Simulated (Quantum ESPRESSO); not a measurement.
# Angle-resolved view of monolayer T-ZrS2, strain +5 %, part 3 of 5

How far below the vacuum do the levels of monolayer T-ZrS2, strain +5 % lie, and where along the normal do they sit?

Quantum ESPRESSO 7.5; DFT, PBEsol, plane waves, ultrasoft GBRV pseudopotentials, scalar-relativistic.

So far. Step 2 (The crystal that the slab is cut from): At this level the gap is 0.73 eV on the k-mesh of the self-consistent run, which can miss the band edges.

### Step 4. Self-consistent run

The self-consistent run comes first.

The input, scf.in:

```
&control
  calculation = 'scf'
  prefix = 'pes'
  outdir = './tmp'
  pseudo_dir = './pp'
  tprnfor = .true.
/
&system
  ibrav = 0
  nat = 3
  ntyp = 2
  ecutwfc = 40.0
  ecutrho = 200.0
  occupations = 'smearing'
  nbnd = 20
  smearing = 'fd'
  degauss = 0.00147
/
&electrons
  conv_thr = 1.8e-08
  mixing_beta = 0.3
  electron_maxstep = 120
  mixing_mode = 'local-TF'
/
ATOMIC_SPECIES
S 32.0600 s_pbesol_v1.4.uspp.F.UPF
Zr 91.2240 zr_pbesol_v1.uspp.F.UPF
CELL_PARAMETERS angstrom
 3.811498860 0.000000000 0.000000000
 -1.905749430 3.300853300 0.000000000
 0.000000000 0.000000000 17.915637840
ATOMIC_POSITIONS crystal
S 0.333333330 0.666666670 0.575578990
Zr 0.000000000 0.000000000 0.500000000
S 0.666666670 0.333333330 0.424421010
K_POINTS automatic
12 12 1 0 0 0
```

Run with:

```
> OMP_NUM_THREADS=1 mpirun -n 4 pw.x -nk 4 -in scf.in > scf.out
```

Output:

```text
[banner, memory and clock lines left out]
Program PWSCF v.7.5 starts

          URL

     Message from routine setup:
     using ibrav=0 with symmetry is DISCOURAGED, use correct ibrav instead

     G-vector sticks info

     bravais-lattice index     =            0
     lattice parameter (alat)  =       7.2027  a.u.
     unit-cell volume          =    1521.0759 (a.u.)^3
     number of atoms/cell      =            3
     number of atomic types    =            2
     number of electrons       =        24.00
     number of Kohn-Sham states=           20
     kinetic-energy cutoff     =      40.0000  Ry
     charge density cutoff     =     200.0000  Ry
     scf convergence threshold =      1.8E-08
     mixing beta               =       0.3000
     number of iterations used =            8  local-TF  mixing
     Exchange-correlation= SLA  PW   PSX  PSC
                           (   1   4  10   8   0   0   0)

     celldm(1)=   7.202689  celldm(2)=   0.000000  celldm(3)=   0.000000
     celldm(4)=   0.000000  celldm(5)=   0.000000  celldm(6)=   0.000000

     crystal axes: (cart. coord. in units of alat)
               a(1) = (   1.000000   0.000000   0.000000 )
               a(2) = (  -0.500000   0.866025   0.000000 )
               a(3) = (   0.000000   0.000000   4.700418 )

     reciprocal axes: (cart. coord. in units 2 pi/alat)
               b(1) = (  1.000000  0.577351 -0.000000 )
               b(2) = (  0.000000  1.154701  0.000000 )
               b(3) = (  0.000000 -0.000000  0.212747 )

     PseudoPot. # 1 for S  read from file:
     ./pp/s_pbesol_v1.4.uspp.F.UPF
     Pseudo is Ultrasoft + core correction, Zval =  6.0
     Generated by new atomic code, or converted to UPF format
     Using radial grid of  907 points,  6 beta functions with:
                l(1) =   0
                l(2) =   0
                l(3) =   1
                l(4) =   1
                l(5) =   2
                l(6) =   2
     Q(r) pseudized with  8 coefficients,  rinner =    1.300   1.300   1.300
                                                       1.300   1.300

     PseudoPot. # 2 for Zr read from file:
     ./pp/zr_pbesol_v1.uspp.F.UPF
     Pseudo is Ultrasoft + core correction, Zval = 12.0
     Generated by new atomic code, or converted to UPF format
     Using radial grid of  887 points,  6 beta functions with:
                l(1) =   0
                l(2) =   0
                l(3) =   1
                l(4) =   1
                l(5) =   2
                l(6) =   2
     Q(r) pseudized with  6 coefficients,  rinner =    1.200   1.200   1.200
                                                       1.200   1.200

     atomic species   valence    mass     pseudopotential
     S                 6.00    32.06000     S ( 1.00)
     Zr               12.00    91.22400     Zr( 1.00)

     12 Sym. Ops., with inversion, found

   Cartesian axes

     site n.     atom                  positions (alat units)
         1        S      tau(   1) = (  -0.0000000   0.5773500   2.7054618  )
         2        Zr     tau(   2) = (   0.0000000   0.0000000   2.3502090  )
         3        S      tau(   3) = (   0.5000000   0.2886750   1.9949562  )

     number of k points=    19  Fermi-Dirac smearing, width (Ry)=  0.0015
                       cart. coord. in units 2pi/alat
        k(    1) = (   0.0000000   0.0000000   0.0000000), wk =   0.0138889
        k(    2) = (   0.0000000   0.0962251   0.0000000), wk =   0.0833333
        k(    3) = (   0.0000000   0.1924502   0.0000000), wk =   0.0833333
        k(    4) = (   0.0000000   0.2886753   0.0000000), wk =   0.0833333
        k(    5) = (   0.0000000   0.3849004   0.0000000), wk =   0.0833333
        k(    6) = (   0.0000000   0.4811254   0.0000000), wk =   0.0833333
        k(    7) = (   0.0000000  -0.5773505   0.0000000), wk =   0.0416667
        k(    8) = (   0.0833333   0.1443376   0.0000000), wk =   0.0833333
        k(    9) = (   0.0833333   0.2405627   0.0000000), wk =   0.1666667
        k(   10) = (   0.0833333   0.3367878   0.0000000), wk =   0.1666667
        k(   11) = (   0.0833333   0.4330129   0.0000000), wk =   0.1666667
        k(   12) = (   0.0833333   0.5292380   0.0000000), wk =   0.1666667
        k(   13) = (   0.1666667   0.2886753   0.0000000), wk =   0.0833333
        k(   14) = (   0.1666667   0.3849004   0.0000000), wk =   0.1666667
        k(   15) = (   0.1666667   0.4811254   0.0000000), wk =   0.1666667
        k(   16) = (   0.1666667   0.5773505   0.0000000), wk =   0.0833333
        k(   17) = (   0.2500000   0.4330129   0.0000000), wk =   0.0833333
        k(   18) = (   0.2500000   0.5292380   0.0000000), wk =   0.1666667
        k(   19) = (   0.3333333   0.5773505   0.0000000), wk =   0.0277778

     Dense  grid:    72597 G-vectors     FFT dimensions: (  36,  36, 160)

     Smooth grid:    52115 G-vectors     FFT dimensions: (  30,  30, 144)

     Initial potential from superposition of free atoms

     starting charge      23.9980, renormalised to      24.0000

     negative rho (up, down):  5.902E-02 0.000E+00
     Starting wfcs are   21 randomized atomic wfcs

     per-process dynamical memory:    60.5 Mb

     Self-consistent Calculation

     iteration #  1     ecut=    40.00 Ry     beta= 0.30
     Davidson diagonalization with overlap
     ethr =  1.00E-02,  avg # of iterations =  5.5

     Threshold (ethr) on eigenvalues was too large:
     Diagonalizing with lowered threshold

     Davidson diagonalization with overlap
     ethr =  9.04E-04,  avg # of iterations =  1.2

     negative rho (up, down):  5.866E-02 0.000E+00

     total energy              =    -147.51705551 Ry
     estimated scf accuracy    <       0.21907771 Ry

     iteration #  2     ecut=    40.00 Ry     beta= 0.30
     Davidson diagonalization with overlap
     ethr =  9.13E-04,  avg # of iterations =  1.0

     negative rho (up, down):  5.924E-02 0.000E+00

     total energy              =    -147.46746099 Ry
     estimated scf accuracy    <       0.11856147 Ry

     iteration #  3     ecut=    40.00 Ry     beta= 0.30
     Davidson diagonalization with overlap
     ethr =  4.94E-04,  avg # of iterations =  4.7

     negative rho (up, down):  6.074E-02 0.000E+00

     total energy              =    -147.48690934 Ry
     estimated scf accuracy    <       0.01010173 Ry

     iteration #  4     ecut=    40.00 Ry     beta= 0.30
     Davidson diagonalization with overlap
     ethr =  4.21E-05,  avg # of iterations =  8.1

     negative rho (up, down):  6.227E-02 0.000E+00

     total energy              =    -147.48581536 Ry
[...]
Davidson diagonalization with overlap
     ethr =  4.10E-06,  avg # of iterations =  6.4

     negative rho (up, down):  6.160E-02 0.000E+00

     total energy              =    -147.48655171 Ry
     estimated scf accuracy    <       0.00083873 Ry

     iteration #  7     ecut=    40.00 Ry     beta= 0.30
     Davidson diagonalization with overlap
     ethr =  3.49E-06,  avg # of iterations =  7.3

     negative rho (up, down):  6.168E-02 0.000E+00

     total energy              =    -147.48667943 Ry
     estimated scf accuracy    <       0.00039158 Ry

     iteration #  8     ecut=    40.00 Ry     beta= 0.30
     Davidson diagonalization with overlap
     ethr =  1.63E-06,  avg # of iterations =  1.2

     negative rho (up, down):  6.295E-02 0.000E+00

     total energy              =    -147.48661727 Ry
     estimated scf accuracy    <       0.00041942 Ry

     iteration #  9     ecut=    40.00 Ry     beta= 0.30
     Davidson diagonalization with overlap
     ethr =  1.63E-06,  avg # of iterations =  5.5

     negative rho (up, down):  6.260E-02 0.000E+00

     total energy              =    -147.48671757 Ry
     estimated scf accuracy    <       0.00007305 Ry

     iteration # 10     ecut=    40.00 Ry     beta= 0.30
     Davidson diagonalization with overlap
     ethr =  3.04E-07,  avg # of iterations =  3.7

     negative rho (up, down):  6.214E-02 0.000E+00

     total energy              =    -147.48671854 Ry
     estimated scf accuracy    <       0.00007450 Ry

     iteration # 11     ecut=    40.00 Ry     beta= 0.30
     Davidson diagonalization with overlap
     ethr =  3.04E-07,  avg # of iterations =  8.8

     negative rho (up, down):  6.191E-02 0.000E+00

     total energy              =    -147.48672829 Ry
     estimated scf accuracy    <       0.00000160 Ry

     iteration # 12     ecut=    40.00 Ry     beta= 0.30
     Davidson diagonalization with overlap
     ethr =  6.67E-09,  avg # of iterations =  6.3

     negative rho (up, down):  6.186E-02 0.000E+00

     total energy              =    -147.48672990 Ry
     estimated scf accuracy    <       0.00000071 Ry

     iteration # 13     ecut=    40.00 Ry     beta= 0.30
     Davidson diagonalization with overlap
     ethr =  2.95E-09,  avg # of iterations =  2.8

     negative rho (up, down):  6.186E-02 0.000E+00

     total energy              =    -147.48672999 Ry
     estimated scf accuracy    <       0.00000026 Ry

     iteration # 14     ecut=    40.00 Ry     beta= 0.30
     Davidson diagonalization with overlap
     ethr =  1.08E-09,  avg # of iterations =  1.0

     negative rho (up, down):  6.188E-02 0.000E+00

     total energy              =    -147.48672991 Ry
     estimated scf accuracy    <       0.00000022 Ry

     iteration # 15     ecut=    40.00 Ry     beta= 0.30
     Davidson diagonalization with overlap
     ethr =  9.27E-10,  avg # of iterations =  2.0

     negative rho (up, down):  6.188E-02 0.000E+00

     End of self-consistent calculation

          k = 0.0000 0.0000 0.0000 (  6519 PWs)   bands (ev):

   -51.3730 -29.4468 -29.3151 -29.3151 -14.7077 -13.4350  -5.8685  -5.3298
    -5.3298  -3.0205  -2.5764  -2.5764  -0.9112  -0.9112   0.3355   2.9484
     2.9484   3.0411   3.4965   3.8216

          k = 0.0000 0.0962 0.0000 (  6507 PWs)   bands (ev):

   -51.3722 -29.4443 -29.3279 -29.3178 -14.6431 -13.4538  -5.7964  -5.4072
    -5.2827  -3.0125  -2.8732  -2.7648  -0.8112  -0.6804   0.4256   2.4813
     2.8722   3.2262   3.8441   4.1408

          k = 0.0000 0.1925 0.0000 (  6503 PWs)   bands (ev):

   -51.3701 -29.4373 -29.3627 -29.3252 -14.4634 -13.5036  -5.6294  -5.5218
    -5.1580  -3.8159  -3.1181  -2.6615  -0.7685  -0.2236   0.6143   2.0151
     2.7364   3.6835   4.2174   4.5171

          k = 0.0000 0.2887 0.0000 (  6469 PWs)   bands (ev):

   -51.3672 -29.4286 -29.4088 -29.3354 -14.2125 -13.5629  -5.7143  -5.3465
    -5.0065  -4.5023  -3.4159  -2.6578  -0.8284   0.1801   0.7505   1.9861
     2.7030   4.1696   4.5949   4.9787

          k = 0.0000 0.3849 0.0000 (  6492 PWs)   bands (ev):

   -51.3643 -29.4572 -29.4170 -29.3455 -13.9797 -13.5836  -5.9968  -5.2971
    -4.8988  -4.5499  -3.5709  -2.9496  -0.9073   0.4096   0.7533   2.4658
     2.8330   4.1643   5.1056   5.4348

          k = 0.0000 0.4811 0.0000 (  6506 PWs)   bands (ev):

   -51.3622 -29.4906 -29.4101 -29.3529 -13.8827 -13.5082  -6.3802  -5.1563
    -4.8643  -4.3559  -3.5976  -3.2809  -0.9730   0.4954   0.6500   3.0191
     3.1645   4.0139   5.0064   5.8520

          k = 0.0000-0.5774 0.0000 (  6512 PWs)   bands (ev):

   -51.3614 -29.5028 -29.4076 -29.3556 -13.8725 -13.4509  -6.5385  -5.0318
    -4.8625  -4.3384  -3.5890  -3.3846  -1.0029   0.5143   0.5813   3.1034
     3.5584   3.9787   4.7897   6.0197

          k = 0.0833 0.1443 0.0000 (  6513 PWs)   bands (ev):

   -51.3708 -29.4395 -29.3510 -29.3235 -14.5208 -13.4883  -5.6618  -5.5098
    -5.2036  -3.5293  -3.1203  -2.6936  -0.5530  -0.5495   0.5735   2.1629
     2.6423   3.5866   4.1101   4.4500

          k = 0.0833 0.2406 0.0000 (  6502 PWs)   bands (ev):

[...]
2.4455   4.0934   4.5094   4.9244

          k = 0.0833 0.3368 0.0000 (  6484 PWs)   bands (ev):

[...]
2.5728   4.5276   4.8861   5.3973

          k = 0.0833 0.4330 0.0000 (  6508 PWs)   bands (ev):

[...]
3.0051   4.4107   5.3925   5.5176

          k = 0.0833 0.5292 0.0000 (  6498 PWs)   bands (ev):

[...]
3.4304   4.3269   4.9835   6.1484

          k = 0.1667 0.2887 0.0000 (  6483 PWs)   bands (ev):

[...]
2.3660   4.6166   4.9165   5.4923

          k = 0.1667 0.3849 0.0000 (  6476 PWs)   bands (ev):

[...]
2.8712   5.0337   5.2946   5.9500

          k = 0.1667 0.4811 0.0000 (  6493 PWs)   bands (ev):

[...]
3.2366   4.9416   5.5780   5.9498

          k = 0.1667 0.5774 0.0000 (  6492 PWs)   bands (ev):

   -51.3608 -29.4860 -29.4057 -29.3858 -13.7714 -13.5032  -6.2529  -5.4028
    -4.5729  -4.4296  -4.0444  -3.4780  -0.5726   0.5027   0.5447   2.5709
     3.2986   4.9582   5.3639   6.6191

          k = 0.2500 0.4330 0.0000 (  6499 PWs)   bands (ev):

   -51.3614 -29.4659 -29.4094 -29.3916 -13.6800 -13.6562  -5.8628  -5.5590
    -4.9064  -4.2698  -4.2474  -3.2874  -0.3176   0.3845   0.5311   2.2451
     3.1508   5.3845   5.7251   6.2893

          k = 0.2500 0.5292 0.0000 (  6515 PWs)   bands (ev):

   -51.3604 -29.4673 -29.4126 -29.4042 -13.6768 -13.5697  -5.9217  -5.5331
    -5.0610  -4.2095  -4.0692  -3.5863  -0.4336   0.5243   0.5819   2.4340
     3.0448   5.6124   6.0426   6.2909

          k = 0.3333 0.5774 0.0000 (  6543 PWs)   bands (ev):

   -51.3600 -29.4435 -29.4435 -29.4035 -13.6073 -13.6073  -5.5736  -5.5736
    -5.5155  -4.0100  -4.0100  -3.8161  -0.4652   0.6146   0.6146   2.6658
     2.6658   6.3361   6.4779   6.4796

     the Fermi energy is    -1.8485 ev

!    total energy              =    -147.48672995 Ry
     estimated scf accuracy    <          7.5E-10 Ry
     smearing contrib. (-TS)   =       0.00000000 Ry
     internal energy E=F+TS    =    -147.48672995 Ry

     The total energy is F=E-TS. E is the sum of the following terms:
     one-electron contribution =    -588.37911000 Ry
     hartree contribution      =     294.11510263 Ry
     xc contribution           =     -34.29193921 Ry
     ewald contribution        =     181.06921663 Ry

     convergence has been achieved in  15 iterations

     negative rho (up, down):  6.188E-02 0.000E+00

     Forces acting on atoms (cartesian axes, Ry/au):

     atom    1 type  1   force =     0.00000000   -0.00000000    0.00151678
     atom    2 type  2   force =     0.00000000    0.00000000    0.00000000
     atom    3 type  1   force =    -0.00000000    0.00000000   -0.00151678

     Total force =     0.002145     Total SCF correction =     0.000045

     XML data file, charge density, pseudopotentials, collected wavefunctions

                                        0.00s GPU  (     476 calls)
```

The job ended after 47 s (4 MPI ranks of Arm Neoverse N1, shared host; 3.1 min of CPU time).

Numbers from this step:

* free energy: -2006.6592 eV
* Fermi energy: -1.848 eV
* gap on the k-mesh: 1.574 eV

### Step 5. Planar potential and vacuum level

pp.x writes the bare plus Hartree potential and average.x takes its planar mean, whose flat part in the vacuum is the vacuum level.

The input, pp.in:

```
&inputpp
  prefix = 'pes'
  outdir = './tmp'
  filplot = 'v.dat'
  plot_num = 11
/
```

The input, average.in:

```
1
v.dat
1.0
400
3
3.779
```

Run with:

```
> OMP_NUM_THREADS=1 pp.x -in pp.in > pp.out
> OMP_NUM_THREADS=1 average.x < average.in > average.out
```

Output:

```text
[banner, memory and clock lines left out]
Program POST-PROC v.7.5 starts

          URL

     ./tmp/pes.save/

     IMPORTANT: XC functional enforced from input :
     Exchange-correlation= PBESOL
                           (   1   4  10   8   0   0   0)
     Any further DFT definition will be discarded
     Please, verify this is what you really want

     G-vector sticks info

     negative rho (up, down):  6.188E-02 0.000E+00

     Calling punch_plot, plot_num =  11
     Writing data to file  v.dat
     Message from routine chdens:
     namelist plot not found or invalid, exiting
```

Run time: 2.7 s. Hardware: 1 MPI rank.

Numbers from this step:

```
ionisation potential, upper face                                    : 6.651 eV
upper vacuum level less the lowest empty level (Kohn–Sham affinity) : 5.077 eV
ionisation potential, lower face                                    : 6.651 eV
```

From the valence-band maximum. Planar mean, electrostatic potential against z:

```
z (Å)  planar mean, electrostatic potential (eV)
  0.0                                       6.65
  0.5                                       6.65
  1.0                                       6.65
  1.5                                       6.65
  2.0                                       6.65
  2.5                                       6.65
  3.0                                       6.65
  3.5                                       6.65
  4.0                                       6.65
  4.5                                       6.65
  5.0                                       6.64
  5.5                                       6.60
  6.0                                       6.42
  6.5                                       5.49
  7.0                                       1.15
  7.5                                      -7.36
  8.0                                      -6.78
  8.5                                      -10.5
  9.0                                      -17.8
  9.5                                      -8.71
 10.0                                      -7.39
 10.5                                      -6.35
 11.0                                       2.40
 11.5                                       5.76
 12.0                                       6.47
 12.5                                       6.61
 13.0                                       6.64
 13.5                                       6.65
 14.0                                       6.65
 14.5                                       6.65
 15.0                                       6.65
 15.5                                       6.65
 16.0                                       6.65
 16.5                                       6.65
 17.0                                       6.65
 17.5                                       6.65
```

(Continued in part 4 of 5.)

[Logs are printed without paths, hosts, clocks, repeated set-up lines and the standing remarks that a program may print on its own settings, such as how far it seeks lower states.]

[Hosts, paths, dates, database ids (printed as entryN), source tags and the programs' standing remarks are cut or masked in the printed files.]

[Maps of the electrostatic potential energy from the unnamed code leave out the sawtooth potential of an applied field or a dipole correction, so their vacuum need not be flat; work functions include it.]
